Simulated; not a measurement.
## S_P-In_B in BP (F-43m), charge −1

One charge state (−1) of a complex in BP (F-43m), run in a cell of 54 host atoms with 1 P and 1 B taken out and 1 S and 1 In put in.

Method: plane-wave PAW DFT, r2SCAN; relaxation and single points of a defect supercell at fixed charge in a uniform background.

**1. Set-up**

The cell holds 54 atoms: 26 B, 26 P, 1 S and 1 In. Its edges and angles: a = 9.623 Å, b = 9.623 Å, c = 9.623 Å, α = 60.0°, β = 60.0°, γ = 60.0°. It derives from BP (space group F-43m). Nearest the centre at fractional (0.292, 0.625, 0.625): In35 at 0.98 Å, S10 at 0.98 Å, P16 at 2.47 Å, P12 at 2.47 Å, P28 at 2.47 Å, B17 at 2.47 Å, B33 at 2.47 Å, B29 at 2.47 Å. The cell carries charge −1.

Coordinates:

```xyz
54
Lattice="0.0000 6.8046 6.8046 6.8046 0.0000 6.8046 6.8046 6.8046 0.0000" Properties=species:S:1:pos:R:3 pbc="T T T"
B     0.0000    0.0000    0.0000
P     3.4023    3.4023    3.4023
B     2.2682    2.2682    0.0000
P     5.6705    5.6705    3.4023
B     4.5364    4.5364    0.0000
P     7.9386    7.9386    3.4023
B     2.2682    0.0000    2.2682
P     5.6705    3.4023    5.6705
B     4.5364    2.2682    2.2682
S     7.9386    5.6705    5.6705
B     6.8046    4.5364    2.2682
P    10.2068    7.9386    5.6705
B     4.5364    0.0000    4.5364
P     7.9386    3.4023    7.9386
B     6.8046    2.2682    4.5364
P    10.2068    5.6705    7.9386
B     9.0727    4.5364    4.5364
P    12.4750    7.9386    7.9386
B     0.0000    2.2682    2.2682
P     3.4023    5.6705    5.6705
B     2.2682    4.5364    2.2682
P     5.6705    7.9386    5.6705
B     4.5364    6.8046    2.2682
P     7.9386   10.2068    5.6705
B     2.2682    2.2682    4.5364
P     5.6705    5.6705    7.9386
B     4.5364    4.5364    4.5364
P     7.9386    7.9386    7.9386
B     6.8046    6.8046    4.5364
P    10.2068   10.2068    7.9386
B     4.5364    2.2682    6.8046
P     7.9386    5.6705   10.2068
B     6.8046    4.5364    6.8046
P    10.2068    7.9386   10.2068
In    9.0727    6.8046    6.8046
P    12.4750   10.2068   10.2068
B     0.0000    4.5364    4.5364
P     3.4023    7.9386    7.9386
B     2.2682    6.8046    4.5364
P     5.6705   10.2068    7.9386
B     4.5364    9.0727    4.5364
P     7.9386   12.4750    7.9386
B     2.2682    4.5364    6.8046
P     5.6705    7.9386   10.2068
B     4.5364    6.8046    6.8046
P     7.9386   10.2068   10.2068
B     6.8046    9.0727    6.8046
P    10.2068   12.4750   10.2068
B     4.5364    4.5364    9.0727
P     7.9386    7.9386   12.4750
B     6.8046    6.8046    9.0727
P    10.2068   10.2068   12.4750
B     9.0727    9.0727    9.0727
P    12.4750   12.4750   12.4750
```

The host's dielectric constants go in as inputs: 9.31 for the electrons alone, 9.42 with the ions, computed on the host (DFPT, PBEsol, on the r2SCAN cell), and a cell off the functional's own equilibrium shifts the ionic part.

The cell's shortest repeat is 9.6 Å.

The total moment is held at 2 μB.

**2. Relaxation, r2SCAN**

Random displacements of about 0.05 Å break the site symmetry at the start, so that the relaxation can reach a distorted minimum if there is one. Forces are taken on a 2×2×2 shifted mesh. The cell holds 1 electron more than the neutral one, with a uniform background that keeps it neutral on the whole. The moment is locked at 2 μB to get this spin state; other moments, where tried, are runs of their own.

The input, qm1_M2.relax/input.yaml:

```yaml
crystal:
  lattice:
    - [0.0, 2.26818541, 2.26818541]
    - [2.26818541, 0.0, 2.26818541]
    - [2.26818541, 2.26818541, 0.0]
  atoms:
    - { symbol: B, position: [0.0, 0.0, 0.0] }
    - { symbol: P, position: [0.75, 0.75, 0.75] }
  supercell: [3, 3, 3]
  defects:
    - { substitution: { at: 9, symbol: S } }
    - { substitution: { at: 34, symbol: In } }
total_charge: -1
basis:
  ecutwfc: 500
  xc_grid: 2
hamiltonian:
  xc: r2scan
  pseudopotentials: { kind: paw, paw: { folder: soft_1 } }
kpoints:
  mp_grid: { grid: [2, 2, 2], shift: [0.5, 0.5, 0.5] }
magnetization:
  spin_polarized: true
  initial_magnetization: 2
  spin_locking: { lock_magnetization: hard }
scf:
  occupations: { method: fixed }
  max_iter: 60
output:
  forces: true
  charged_corrections:
    epsilon: 9.31
    static_epsilon: 9.42
    defect_position: [0.291667, 0.625, 0.625]
relax:
  f_tol: 0.02
  max_steps: 80
  random_displacement: { amplitude: 0.05, seed: 2426 }
checkpoint:
  write: "../qm1_M2.relax.run"
  compress: false
  write_wavefunctions: true
  write_every: 100000
```

Command:

```
> dft run input.yaml --threads 4 --pin off --max-ram 7536MiB --backend cpu --events-out ev --progress --plain --runs-dir out
```

Numbers of over 12 decimals in the logs are rounded to 6 here.

Output:

```text
[... repeated set-up lines and file paths are left out, and long positions are rounded to six places ...]
Warning: This run holds its total moment fixed (magnetization.spin_locking.lock_magnetization: hard) and mixes its density by anderson or broyden (scf.mixing.algorithm, typed or taken by auto). [...]
Engine: dft, aarch64-unknown-linux-gnu
Pseudopotentials: kind: paw
Pseudopotential: B, paw, valence charge 3, recommended cutoff 500 eV (meta_gga), soft_1/B.paw
Pseudopotential: P, paw, valence charge 5, recommended cutoff 500 eV (meta_gga), soft_1/P.paw
Pseudopotential: S, paw, valence charge 6, recommended cutoff 500 eV (meta_gga), soft_1/S.paw
Pseudopotential: In, paw, valence charge 13, recommended cutoff 500 eV (meta_gga), soft_1/In.paw
Functional definition: r2SCAN
  parameter k0 = 0.174
  parameter k1 = 0.065
  parameter a1 = 4.9479
  exchange = r2scan_x(k0 = k0, k1 = k1, a1 = a1)
  correlation = r2scan_c
Crystal: 54 atoms, lattice volume = 630.129 Å³
Basis set: ecut = 500 eV, 16049 PW (Γ), exchange–correlation on 144×144×144 points (8 copies of the dense FFT grid, shifted against one another)
Bands: 169, of which v1, the nominal top of the filled ones, is band 114 counted from 1 (113 counted from 0)
Symmetry: 1 space group operations
k-points: 4 of 8 (time reversal used)
Non-local potential: B, projectors of the file, l = 0: 2, l = 1: 2, l = 2: 1
Non-local potential: P, projectors of the file, l = 0: 2, l = 1: 2, l = 2: 1
Non-local potential: S, projectors of the file, l = 0: 2, l = 1: 2, l = 2: 1
Non-local potential: In, projectors of the file, l = 0: 2, l = 1: 2, l = 2: 2, l = 3: 1
PAW form: soft (Blöchl's): semilocal exchange-correlation on the pseudo side does not see the compensation charge
PAW frozen core: B, regenerated for the run's functional (the file was generated under x = pbe(κ = 0.804, μ = 0.219515), c = pbe(β = 0.066725))
PAW frozen core: P, regenerated for the run's functional (the file was generated under x = pbe(κ = 0.804, μ = 0.219515), c = pbe(β = 0.066725))
PAW frozen core: S, regenerated for the run's functional (the file was generated under x = pbe(κ = 0.804, μ = 0.219515), c = pbe(β = 0.066725))
PAW frozen core: In, regenerated for the run's functional (the file was generated under x = pbe(κ = 0.804, μ = 0.219515), c = pbe(β = 0.066725))
PAW one-centre angular grid: B, 302 points (default); XC on 223 of its mesh's 2233 points in the sphere
PAW one-centre angular grid: P, 302 points (default); XC on 160 Gauss nodes
PAW one-centre angular grid: S, 302 points (default); XC on 160 Gauss nodes
PAW one-centre angular grid: In, 590 points (default); XC on 160 Gauss nodes
Initial density: superposition of atomic densities (chi_scale 0.1, normalization cell, long waves kept (reshape's long-wave potential 0.09 eV rms))
Starting moments: Σ|m| = 2 μB on 54 of 54 sites
Initial wavefunctions: pseudopotential atomic-orbital guess
Functional: x = r2scan, c = r2scan; τ floored in thin density (d = 2e-4 eV/Å³)
SCF iter   1: F=—  HF=-30335.747605 eV  |F-HF|=—  |Δ(HF+E_count)|=         —  Δρ=4.29e-2 (↑4.20e-2 ↓4.29e-2)  dr2=5.64e1  dr2_τ=1.43e0  dr2_m=4.78e-3  M=2.000 μB ∫|m|=2.000 μB  β_m=1.20  ethr=3.10e-3  ⟨swp⟩=7.2  Hψ=5299  notcnv=0  defer=404
preconditioner: auto → Resta (q_TF=auto, 2.303 Å⁻¹)  ε∞=4.5  [insulator: Δε(μ)=0.036 eV  Ē_g=12.015 eV  n_scr=136 (ndim 8)  ℏωp=22.3 eV  f_vac=0.000  ε∞_Penn≈4.5]
spin=Collinear: Resta preconditioning applied to the charge; magnetization (m = ρ↑ − ρ↓) channel mixes plain (no charge-response kernel on spin).
SCF iter   2: F=—  HF=-30328.493784 eV  |F-HF|=—  |Δ(HF+E_count)|=    7.25e0  Δρ=2.92e-2 (↑2.91e-2 ↓2.92e-2)  dr2=2.37e1  dr2_τ=5.01e-2  dr2_m=2.21e-3  M=2.000 μB ∫|m|=2.003 μB  β_m=1.20  ethr=3.10e-3  ⟨swp⟩=3.1  Hψ=2415  notcnv=0  defer=401  κ⁻¹=1.0e0(r=1)
SCF iter   3: F=—  HF=-30324.949284 eV  |F-HF|=—  |Δ(HF+E_count)|=    3.54e0  Δρ=1.13e-2 (↑1.13e-2 ↓1.13e-2)  dr2=3.00e0  dr2_τ=1.12e-2  dr2_m=1.65e-3  M=2.000 μB ∫|m|=2.021 μB  β_m=1.20  ethr=3.10e-3  ⟨swp⟩=6.0  Hψ=2104  notcnv=0  defer=410  κ⁻¹=5.5e-2(r=2)
SCF iter   4: F=—  HF=-30324.808678 eV  |F-HF|=—  |Δ(HF+E_count)|=   1.41e-1  Δρ=5.64e-3 (↑5.62e-3 ↓5.64e-3)  dr2=9.22e-1  dr2_τ=2.76e-3  dr2_m=2.46e-4  M=2.000 μB ∫|m|=2.023 μB  β_m=1.20  ethr=1.31e-3  ⟨swp⟩=2.8  Hψ=1845  notcnv=0  defer=418  κ⁻¹=9.1e-3(r=3)
SCF iter   5: F=—  HF=-30324.774034 eV  |F-HF|=—  |Δ(HF+E_count)|=   3.46e-2  Δρ=1.60e-3 (↑1.60e-3 ↓1.43e-3)  dr2=1.11e-1  dr2_τ=1.17e-3  dr2_m=8.75e-4  M=2.000 μB ∫|m|=2.020 μB  β_m=1.20  ethr=4.04e-4  ⟨swp⟩=4.4  Hψ=1983  notcnv=0  defer=424  κ⁻¹=4.6e-4(r=4)
SCF iter   6: F=—  HF=-30324.765899 eV  |F-HF|=—  |Δ(HF+E_count)|=   8.14e-3  Δρ=1.15e-3 (↑1.15e-3 ↓1.15e-3)  dr2=3.12e-2  dr2_τ=2.31e-4  dr2_m=6.21e-5  M=2.000 μB ∫|m|=2.020 μB  β_m=1.20  ethr=4.85e-5  ⟨swp⟩=5.0  Hψ=2282  notcnv=0  defer=424  κ⁻¹=3.2e-4(r=5)
SCF iter   7: F=—  HF=-30324.767145 eV  |F-HF|=—  |Δ(HF+E_count)|=   1.25e-3  Δρ=3.64e-4 (↑3.64e-4 ↓3.61e-4)  dr2=1.85e-3  dr2_τ=5.37e-5  dr2_m=4.71e-5  M=2.000 μB ∫|m|=2.018 μB  β_m=1.20  ethr=1.37e-5  ⟨swp⟩=3.5  Hψ=1864  notcnv=0  defer=424  κ⁻¹=6.0e-5(r=6)
SCF iter   8: F=—  HF=-30324.767700 eV  |F-HF|=—  |Δ(HF+E_count)|=   5.55e-4  Δρ=2.62e-4 (↑2.62e-4 ↓2.57e-4)  dr2=9.99e-4  dr2_τ=2.15e-5  dr2_m=2.15e-6  M=2.000 μB ∫|m|=2.019 μB  β_m=1.20  ethr=8.10e-7  ⟨swp⟩=2.5  Hψ=2282  notcnv=0  defer=423  κ⁻¹=8.8e-6(r=7)
SCF iter   9: F=—  HF=-30324.768080 eV  |F-HF|=—  |Δ(HF+E_count)|=   3.80e-4  Δρ=7.68e-5 (↑7.07e-5 ↓7.68e-5)  dr2=7.55e-5  dr2_τ=1.19e-6  dr2_m=3.28e-6  M=2.000 μB ∫|m|=2.020 μB  β_m=1.20  ethr=4.38e-7  ⟨swp⟩=2.4  Hψ=1885  notcnv=0  defer=424  κ⁻¹=1.8e-6(r=8)
SCF iter  10: F=—  HF=-30324.768130 eV  |F-HF|=—  |Δ(HF+E_count)|=   5.00e-5  Δρ=2.14e-5 (↑2.10e-5 ↓2.14e-5)  dr2=7.36e-6  dr2_τ=2.36e-7  dr2_m=5.22e-7  M=2.000 μB ∫|m|=2.020 μB  β_m=1.20  ethr=4.39e-9  ⟨swp⟩=4.5  Hψ=5089  notcnv=0  κ⁻¹=8.4e-7(r=8)
SCF iter  11: F=—  HF=-30324.768131 eV  |F-HF|=—  |Δ(HF+E_count)|=   1.79e-6  Δρ=1.01e-5 (↑1.01e-5 ↓1.01e-5)  dr2=1.48e-6  dr2_τ=8.23e-8  dr2_m=3.39e-8  M=2.000 μB ∫|m|=2.019 μB  β_m=1.20  ethr=3.23e-9  ⟨swp⟩=5.2  Hψ=4174  notcnv=0  κ⁻¹=7.8e-7(r=8)
SCF iter  12: F=-30324.768130 eV  HF=-30324.768131 eV  |F-HF|=3.47e-7  |Δ(HF+E_count)|=   6.81e-7  Δρ=5.36e-6 (↑5.13e-6 ↓5.36e-6)  dr2=4.64e-7  dr2_τ=1.99e-8  dr2_m=5.20e-9  M=2.000 μB ∫|m|=2.019 μB  ethr=6.49e-10  ⟨swp⟩=4.4  Hψ=3383  notcnv=0
SCF 1 converged in 12 iterations: F = -30324.768130 eV  dr2 = 4.64e-7
[...]
relax step   6: F+E_penalty+E_count = -30334.46924081 eV  Δ(F+E_penalty+E_count) = -9.119e-4 eV  max|allowed force component| = 1.627e-2 eV/Å  Δτ_max = 0.0052 Å  (9 SCF iters, accepted)
SCF iter   1: F=—  HF=-30334.469426 eV  |F-HF|=—  |Δ(HF+E_count)|=         —  Δρ=3.27e-5 (↑3.20e-5 ↓3.27e-5)  dr2=2.02e-5  dr2_τ=1.87e-5  dr2_m=2.01e-7  M=2.000 μB ∫|m|=2.020 μB  β_m=1.20  ethr=1.37e-7  ⟨swp⟩=5.0  Hψ=3185  notcnv=0  defer=424
SCF iter   2: F=—  HF=-30334.469288 eV  |F-HF|=—  |Δ(HF+E_count)|=   1.38e-4  Δρ=2.46e-5 (↑2.46e-5 ↓2.39e-5)  dr2=1.01e-5  dr2_τ=2.41e-8  dr2_m=2.49e-8  M=2.000 μB ∫|m|=2.020 μB  β_m=1.20  ethr=8.85e-9  ⟨swp⟩=2.8  Hψ=2526  notcnv=0  defer=412  κ⁻¹=1.0e0(r=1)
SCF iter   3: F=—  HF=-30334.469288 eV  |F-HF|=—  |Δ(HF+E_count)|=   4.69e-9  Δρ=1.64e-5 (↑1.64e-5 ↓1.63e-5)  dr2=4.41e-6  dr2_τ=1.27e-8  dr2_m=1.72e-9  M=2.000 μB ∫|m|=2.020 μB  β_m=1.20  ethr=4.44e-9  ⟨swp⟩=1.8  Hψ=977  notcnv=0  defer=412  κ⁻¹=5.3e-2(r=2)
SCF iter   4: F=—  HF=-30334.469288 eV  |F-HF|=—  |Δ(HF+E_count)|=   1.81e-7  Δρ=3.70e-6 (↑3.31e-6 ↓3.70e-6)  dr2=3.19e-7  dr2_τ=9.46e-10  dr2_m=3.53e-9  M=2.000 μB ∫|m|=2.020 μB  β_m=1.20  ethr=1.93e-9  ⟨swp⟩=2.0  Hψ=1882  notcnv=0  defer=412  κ⁻¹=1.5e-3(r=3)
SCF iter   5: F=—  HF=-30334.469288 eV  |F-HF|=—  |Δ(HF+E_count)|=   1.94e-8  Δρ=2.26e-6 (↑2.26e-6 ↓2.26e-6)  dr2=7.98e-8  dr2_τ=3.19e-10  dr2_m=4.19e-10  M=2.000 μB ∫|m|=2.020 μB  β_m=1.20  ethr=4.39e-11  ⟨swp⟩=5.0  Hψ=4124  notcnv=0  κ⁻¹=1.0e-3(r=4)
SCF iter   6: F=-30334.469288 eV  HF=-30334.469288 eV  |F-HF|=1.76e-9  |Δ(HF+E_count)|=   2.47e-8  Δρ=6.40e-7 (↑6.40e-7 ↓6.34e-7)  dr2=7.82e-9  dr2_τ=3.90e-11  dr2_m=1.45e-10  M=2.000 μB ∫|m|=2.020 μB  ethr=3.50e-11  ⟨swp⟩=4.0  Hψ=3295  notcnv=0
SCF 7 converged in 6 iterations: F = -30334.469288 eV  dr2 = 7.82e-9
relax step   7: F+E_penalty+E_count = -30334.46928782 eV  Δ(F+E_penalty+E_count) = -4.701e-5 eV  max|allowed force component| = 9.175e-3 eV/Å  Δτ_max = 0.0020 Å  (6 SCF iters, accepted)
NSCF: frozen V_eff on 4 k-points
the band table was solved once a step of the walk had ended and its energy, with any forces and stress, was formed, with the checks that follow a solve (8258 applications of the Hamiltonian). They found nothing against the state; [...]
iter 1 solved again at ethr=3.45e-12 eV; its pass at ethr=3.10e-3 eV (dr2=7.86e-9 eV) is discarded
SCF iter   1: F=—  HF=-30334.469288 eV  |F-HF|=—  |Δ(HF+E_count)|=         —  Δρ=6.41e-7 (↑6.41e-7 ↓6.35e-7)  dr2=7.85e-9  dr2_τ=3.91e-11  dr2_m=1.45e-10  M=2.000 μB ∫|m|=2.020 μB  β_m=1.20  ethr=3.45e-12  ⟨swp⟩=1.0  Hψ=3776  notcnv=0
SCF iter   2: F=-30334.469288 eV  HF=-30334.469288 eV  |F-HF|=1.37e-9  |Δ(HF+E_count)|=   1.73e-9  Δρ=4.80e-7 (↑4.80e-7 ↓4.65e-7)  dr2=4.29e-9  dr2_τ=1.63e-11  dr2_m=1.98e-11  M=2.000 μB ∫|m|=2.020 μB  ethr=3.44e-12  ⟨swp⟩=2.5  Hψ=2302  notcnv=0
SCF 8 converged in 2 iterations: F = -30334.469288 eV  dr2 = 4.29e-9
NSCF: frozen V_eff on 4 k-points
the band table was solved once a step of the walk had ended and its energy, with any forces and stress, was formed, with the checks that follow a solve (4993 applications of the Hamiltonian). They found nothing against the state; [...]
SCF converged after 2 iterations
Stability not checked: this state was not tested for a lower state beside it, because the mixer in use, unlike msr1, does not test its closes by its own steps (another_mixer; see scf.mixing.algorithm and scf.lower_state_search)
Magnetization: 2.0000 μB (115.0000 up, 113.0000 down)
Absolute magnetization: 2.0205 μB (∫|ρ↑−ρ↓|, with the PAW one-centre terms)
Spin contamination: 0.0019 ħ² per cell (⟨S²⟩ above its minimum at these occupations)
Per-site moments (μB) at R_I (Å): [(0.010901, 0.808985), (0.00935677, 0.788281), (0.010307, 0.808566), [... 51 left out ...]
Free energy (F): -30334.469288 eV
Harris-Foulkes:  -30334.469288 eV  (|F-HF|=1.37e-9)
Internal energy: -30334.469288 eV  (E = F + TS)
E sigma→0 (E₀):  -30334.469288 eV
Fermi energy:    11.535705 (↑ 11.820406, ↓ 9.762246) eV
--- Per-component energies (eV) ---
  E_band       = 546.623782
  E_kinetic    = 3517.976911
  E_local      = -2988.188055  (includes V_loc(G=0)·N_el)
  E_nonlocal   = 1378.760555
  E_hartree    = 1057.573794
  E_xc         = -2879.198581
  E_vxc        = -3052.732957  (∫ρ·V_xc dr)
  E_paw        = -21640.973024  (= ΣΔE_a)
  E_vpaw       = -565.637444  (= ΣTr[D̂ρ^β])
  E_aug_tail   = -0.000059  (compensation charges beyond the density's cutoff)
  E_vtau       = 141.297139  (kinetic-family band-sum trace: ∫τ·v_τ [+ j·A + Jᵃ·Aᵃ] dr)
  E_ewald      = -8778.435215
  E_core_change = -1.985613  (= ΣΔE_core)
  E_smearing   = -0.000000  (= −TS)
  E_closure    = -0.000000  (closes the sum)
  E_deformation_potential = -16.672316  (in the stress; not in F)
  Σ components = -30334.469288   (vs F -30334.469288, Δ=0.00e0)
--- Forces (eV/Å), atoms counted from 1 ---
  atom   1  B     -0.00025316    -0.00051325     0.00069851
  atom   2  P     -0.00032143    -0.00036032    -0.00061139
  [... 2 atoms left out ...]
  atom   5  B     -0.00000088     0.00000246    -0.00004300
  [... 4 atoms left out ...]
  atom  10  S     -0.00172543     0.00152149    -0.00475320
  [... 1 atom left out ...]
  atom  12  P     -0.00092882    -0.00025816    -0.00259430
  atom  13  B     -0.00070749    -0.00134787     0.00118668
  [... 2 atoms left out ...]
  atom  16  P     -0.00196960    -0.00156491    -0.00297391
  atom  17  B      0.00065226    -0.00096920    -0.00223908
  [... 10 atoms left out ...]
  atom  28  P     -0.00105772     0.00020449    -0.00238132
  atom  29  B      0.00019033    -0.00268817     0.00078107
  [... 3 atoms left out ...]
  atom  33  B     -0.00133477    -0.00269004     0.00137650
  [... 1 atom left out ...]
  atom  35  In     0.00781318     0.00492908     0.00912541
  [... 19 atoms left out ...]
  max |Σ_I F_I| component: 4.04e-3 eV/Å
--- Charged-cell corrections in eV (Makov–Payne, q = -1.000 e, ε = 9.420) ---
  F (periodic)     = -30334.469288  (uncorrected; the corrections below are reported, never added to it)
  E_corr1          = +0.257494  (monopole, q²α_M/2εL)
  F Makov-Payne    = -30334.211794  (F + E_corr1; no measured alignment; for a localised charge, not one spread in a band: unchecked)
  no potential alignment in this run, which stands beside a crystal: run the host's input off dft write-host-input, and read the two finished runs by dft place-levels (neither reads a slab, a wire or a sheet, whose cell leaves a vacuum)
--- Band table (eV; the first three rows and the last of 8) ---
  k-point 0 ↑: bands = ["-7.5082", "-6.4813", "-5.8279", "-5.8255", [... 161 left out ...] "16.0863", "16.0912", "16.9847", "16.9868"]
  k-point 1 ↑: bands = ["-7.4729", "-6.2660", "-5.9935", "-5.8333", [... 161 left out ...] "15.9912", "16.0406", "16.1597", "16.1741"]
  [... further k-points left out ...]
--- Relaxed structure (7 steps of the walk, 6 accepted, 0 SCFs on fresh bases) ---
  F+E_penalty+E_count = -30334.46928782 eV   max|allowed force component| = 9.175e-3 eV/Å
  atoms:
    - { symbol: B, position: [0.000534, 0.000185, -0.000338] }
    - { symbol: P, position: [0.251988, 0.248783, 0.248385] }
    [... 2 atoms left out ...]
    - { symbol: B, position: [-0.005164, 0.005926, 0.665929] }
    [... 4 atoms left out ...]
    - { symbol: S, position: [0.236528, 0.568192, 0.567164] }
    [... 1 atom left out ...]
    - { symbol: P, position: [0.235565, 0.568022, 0.959020] }
    - { symbol: B, position: [-0.005277, 0.666494, 0.005396] }
    [... 2 atoms left out ...]
    - { symbol: P, position: [0.235532, 0.959255, 0.567628] }
    - { symbol: B, position: [-0.009501, 0.668729, 0.668198] }
    [... 10 atoms left out ...]
    - { symbol: P, position: [0.626839, 0.567834, 0.567537] }
    - { symbol: B, position: [0.336338, 0.323056, 0.668065] }
    [... 3 atoms left out ...]
    - { symbol: B, position: [0.336150, 0.668374, 0.322956] }
    [... 1 atom left out ...]
    - { symbol: In, position: [0.334643, 0.667059, 0.666873] }
    [... 19 atoms left out ...]
```

The job ended after 8.7 min (4 threads of Arm Neoverse V1, shared host; peak memory 3.7 GiB; 34 min of CPU time).

Step by step:

```
step  energy less that of the first step (eV)  largest force component (eV/Å)
   1                                   0.0000                          9.7414
   2                                  -7.4250                          3.4136
   3                                  -9.6763                          0.1957
   4                                  -9.7002                          0.0404
   5                                  -9.6999                          0.1006
   6                                  -9.7011                          0.0163
   7                                  -9.7012                          0.0092
```

Relaxation step 5 was tried and not accepted.

The atoms that moved most (Å, from the sites as typed, ahead of the random displacement, the mean shift of all atoms taken out):

```
atom      dx      dy      dz  length
 S10  -0.206  -0.202  -0.198   0.350
 P12   0.191   0.190  -0.206   0.339
 P16   0.190  -0.206   0.188   0.337
 P28  -0.206   0.188   0.187   0.336
 B17   0.032  -0.055  -0.054   0.083
 B29  -0.053   0.030  -0.053   0.081
 B33  -0.052  -0.052   0.027   0.078
 B13   0.043   0.000  -0.041   0.059
```

The largest force component ends at 0.0092 eV/Å, within the tolerance of 0.02 eV/Å. The energy fell by 9.70 eV, counted from the randomly displaced start.

Neighbours of the ideal centre at the end:

```
atom  distance (Å)
In35         0.997
 S10         1.334
 B17         2.549
 B29         2.554
 B33         2.555
 P12         2.779
 P16         2.780
 P28         2.785
```

(Continued in part 2 of 2.)

[Logs are printed without paths, hosts, clocks, repeated set-up lines and the standing remarks that a program may print on its own settings, such as how far it seeks lower states.]

[Hosts, paths, dates, database ids (printed as entryN), source tags and the programs' standing remarks are cut or masked in the printed files.]

[A defect's name tells the site on which it was built; relaxed atoms can leave that site.]

[For some hosts the program warned that the k-mesh of the response run may be too coarse for force constants and the static dielectric constant; such warnings are not shown here.]
